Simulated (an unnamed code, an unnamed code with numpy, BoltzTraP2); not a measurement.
# Strain and the band edges of BaO2, part 2 of 2

Wanted: volume and shear deformation potentials of BaO2, with elastic constants from the same runs. The cell was relaxed beforehand at this level; its volume lies 19.1 % under that of the starting entry.

unnamed code; DFT LDA, scalar-relativistic, plane waves, PAW.

So far. Step 5 (Strained cell: uniform, -0.5 %): The pressure is 1.34 GPa.

**10. Strained cell: along z, +0.5 %**

A stretch along z gives the potentials and stresses for that axis.

The cell differs from the one that the last finished run ended in (a 3.905 → 3.919 Å, b 3.905 → 3.919 Å, c 3.441 → 3.459 Å, γ 120.4 → 120.6°).

input.yaml reads:

```yaml
crystal:
  lattice:
    - [1.9413969823, -3.4047285825, 0.0]
    - [1.9413969823, 3.4047285825, 0.0]
    - [0.0, 0.0, 3.4585846247]
  atoms:
    - { symbol: Ba, position: [0.0, 0.0, 0.0] }
    - { symbol: O, position: [0.3922613319, 0.6077386681, 0.5] }
    - { symbol: O, position: [0.6077386681, 0.3922613319, 0.5] }
kpoints:
  mp_grid: { grid: [6, 6, 6] }
hamiltonian:
  xc: lda
scf:
  occupations: { method: gaussian, width: 0.01 }
  n_extra_bands: 6
output:
  forces: true
  stress: true
  eigenvalues: true
  eigenstates: { kpoints: [[0.0, 0.0, 0.0], [0.5, 0.5, 0.5]] }
  write_potential: true
  volumetric_format: npy
relax:
  adjacent_minimum: "off"
  f_tol: 0.002
  max_steps: 30
```

Launch:

```
$ dft run input.yaml --threads 2 --pin off --max-ram 5120MiB --backend cpu --events-out ev --progress --plain --runs-dir out
```

Numbers of over 12 decimals in the logs are rounded to 6 here.

Output:

```text
[...]
Crystal: 3 atoms, lattice volume = 45.722 Å³
Basis set: ecut = 420 eV, 911 PW (Γ)
Bands: 17, of which v1, the nominal top of the filled ones, is band 11 counted from 1 (10 counted from 0)
Symmetry: 8 space group operations
[...]
k-points: 52 of 216
[...]
k-point 51: bands = [... 7 lower, 4.3238, 4.8304, 8.9263, 9.7017, 12.2793, 16.2132, 16.2135, 18.3094, ... 2 higher]
--- Relaxed structure (1 steps of the walk, 1 accepted, 0 SCFs on fresh bases) ---
  F+E_penalty+E_count = -6890.62228869 eV   max|allowed force component| = 1.665e-3 eV/Å
  atoms:
    - { symbol: Ba, position: [0.0, 0.0, 0.0] }
    - { symbol: O, position: [0.392261, 0.6077386681, 0.5] }
    - { symbol: O, position: [0.6077386681, 0.392261, 0.5] }
[key lines of the parts left out:]
SCF converged after 6 iterations
Free energy (F): -6890.622289 eV
Fermi energy:    10.531015 eV
P = ⅓ Tr σ = -0.4768 GPa (-4.768 kbar)
```

It took 1.8 s on 2 threads of Arm Neoverse V1, shared host; peak memory 0.33 GiB; 3.4 s of CPU time.

From the run's Fermi level; bands 1 to 11 are filled. Levels at the listed points:

```csv
k1,k2,k3,band 9 (eV),band 10 (eV),band 11 (eV),band 12 (eV),band 13 (eV),band 14 (eV)
0,0,0,-4.095,-2.736,-0.9856,0.8293,4.007,4.033
0.5,0.5,0.5,-5.701,-1.605,-0.8293,1.748,5.682,5.683
```

**11. Strained cell: along z, -0.5 %**

The same strain reversed: the difference of the two runs gives the linear term.

The cell differs from the one that the last finished run ended in (c 3.459 → 3.424 Å).

input.yaml, as its differences from that of step 10:

```diff
@@ -4,3 +4,3 @@
     - [1.9413969823, 3.4047285825, 0.0]
-    - [0.0, 0.0, 3.4585846247]
+    - [0.0, 0.0, 3.4241708474]
   atoms:
```

Output:

```text
[...]
Crystal: 3 atoms, lattice volume = 45.267 Å³
Basis set: ecut = 420 eV, 911 PW (Γ)
Bands: 17, of which v1, the nominal top of the filled ones, is band 11 counted from 1 (10 counted from 0)
Symmetry: 8 space group operations
[...]
k-points: 52 of 216
[...]
k-point 51: bands = [... 7 lower, 4.4067, 4.9287, 9.0372, 9.7809, 12.3817, 16.3308, 16.5216, 18.5058, ... 2 higher]
--- Relaxed structure (2 steps of the walk, 2 accepted, 0 SCFs on fresh bases) ---
  F+E_penalty+E_count = -6890.62224892 eV   max|allowed force component| = 1.857e-3 eV/Å
  atoms:
    - { symbol: Ba, position: [0.0, 0.0, 0] }
    - { symbol: O, position: [0.392266, 0.607734, 0.500000] }
    - { symbol: O, position: [0.607734, 0.392266, 0.500000] }
[key lines of the parts left out:]
SCF converged after 6 iterations
Free energy (F): -6890.622249 eV
Fermi energy:    10.632725 eV
P = ⅓ Tr σ = 0.4880 GPa (4.880 kbar)
```

The job ended after 3 s (2 threads; peak memory 0.33 GiB).

From the run's Fermi level; bands 1 to 11 are filled. Levels at the listed points:

```csv
k1,k2,k3,band 9 (eV),band 10 (eV),band 11 (eV),band 12 (eV),band 13 (eV),band 14 (eV)
0,0,0,-4.045,-2.777,-0.9672,0.8518,4.038,4.101
0.5,0.5,0.5,-5.704,-1.595,-0.8518,1.749,5.698,5.889
```

**12. Deformation potentials**

Levels of different cells share no zero. Differences between bands need none; single edges are taken against the potential at the nuclei.

This step: DFT LDA, scalar-relativistic, plane waves, PAW (unnamed code with numpy post-processing).

Numbers from this step:

```yaml
conduction_volume_potential: 1.69 eV, from the electrostatic potential at the nuclei
valence_volume_potential: 1.538 eV, from the electrostatic potential at the nuclei
longitudinal_constants: 207.6, 76.9, 204.8 GPa, along x, y and z of the run's Cartesian frame, ions relaxed
modulus_for_uniform_scaling_voigt: 85.7 GPa
bulk_modulus: 48.5 GPa
volume_deformation_potential_of_the_gap: 0.152 eV, dE_gap/dlnV
pressure_coefficient_of_the_gap: -83.1 meV/GPa
```

Central differences at +-0.005; hydro per unit volume strain; mean over a degenerate set; potential at the nuclei: smooth potential under a Gaussian of 0.2 Å, mean over atoms; neither reference gives absolute potentials. Deformation, by row:

```csv
strain,band,point,kx (Å⁻¹),ky (Å⁻¹),kz (Å⁻¹),"dE/d(strain), from the electrostatic potential at the nuclei (eV)",the same from the deepest semicore band (eV),lowest branch less the mean (eV),highest branch less the mean (eV)
hydro,conduction,Γ,0,0,0,1.69,-,-,-
hydro,valence,T,0,0.923,-0.913,1.538,-,-,-
xx,conduction,Γ,0,0,0,1.618,-,-,-
xx,valence,T,0,0.923,-0.913,3.501,-,-,-
yy,conduction,Γ,0,0,0,2.696,-,-,-
yy,valence,T,0,0.923,-0.913,-4.085,-,-,-
zz,conduction,Γ,0,0,0,0.75,-,-,-
zz,valence,T,0,0.923,-0.913,5.254,-,-,-
```

One per cent more volume, by uniform scaling, moves the gap of 1.68 eV by +2 meV.

**13. Outcome**

```yaml
conduction_volume_potential: 1.69 eV, from the electrostatic potential at the nuclei
valence_volume_potential: 1.538 eV, from the electrostatic potential at the nuclei
longitudinal_constants: 207.6, 76.9, 204.8 GPa, along x, y and z of the run's Cartesian frame, ions relaxed
modulus_for_uniform_scaling_voigt: 85.7 GPa
bulk_modulus: 48.5 GPa
volume_deformation_potential_of_the_gap: 0.152 eV, dE_gap/dlnV
pressure_coefficient_of_the_gap: -83.1 meV/GPa
```

What this shows: The gap changes by 0.15 eV per unit of uniform volume strain, and by -83 meV per GPa of hydrostatic pressure. The gap hardly moves with uniform scaling of the cell. Pressure strains the axes unevenly, the soft one most, so the pressure coefficient follows from the strain along each axis and is not the volume potential over the bulk modulus. Differences between bands need no reference. Shifts of a single edge depend on the reference, and the one used here is not absolute. Spin–orbit coupling is left out, which can shift and split bands of the heavier elements. Heavy hole masses rest on level differences of a few meV, which the changing plane-wave count disturbs at this cutoff; they can be off by a quarter. Below cubic symmetry pressure strains the axes unequally, so the pressure coefficient is built from the potentials along the axes and differs from −a/B.

[Launcher and loader lines and one remark on files are left out of these logs.]

[Logs are printed without paths, hosts, clocks, repeated set-up lines and the standing remarks that a program may print on its own settings, such as how far it seeks lower states.]

[Hosts, paths, dates, database ids (printed as entryN), source tags and the programs' standing remarks are cut or masked in the printed files.]
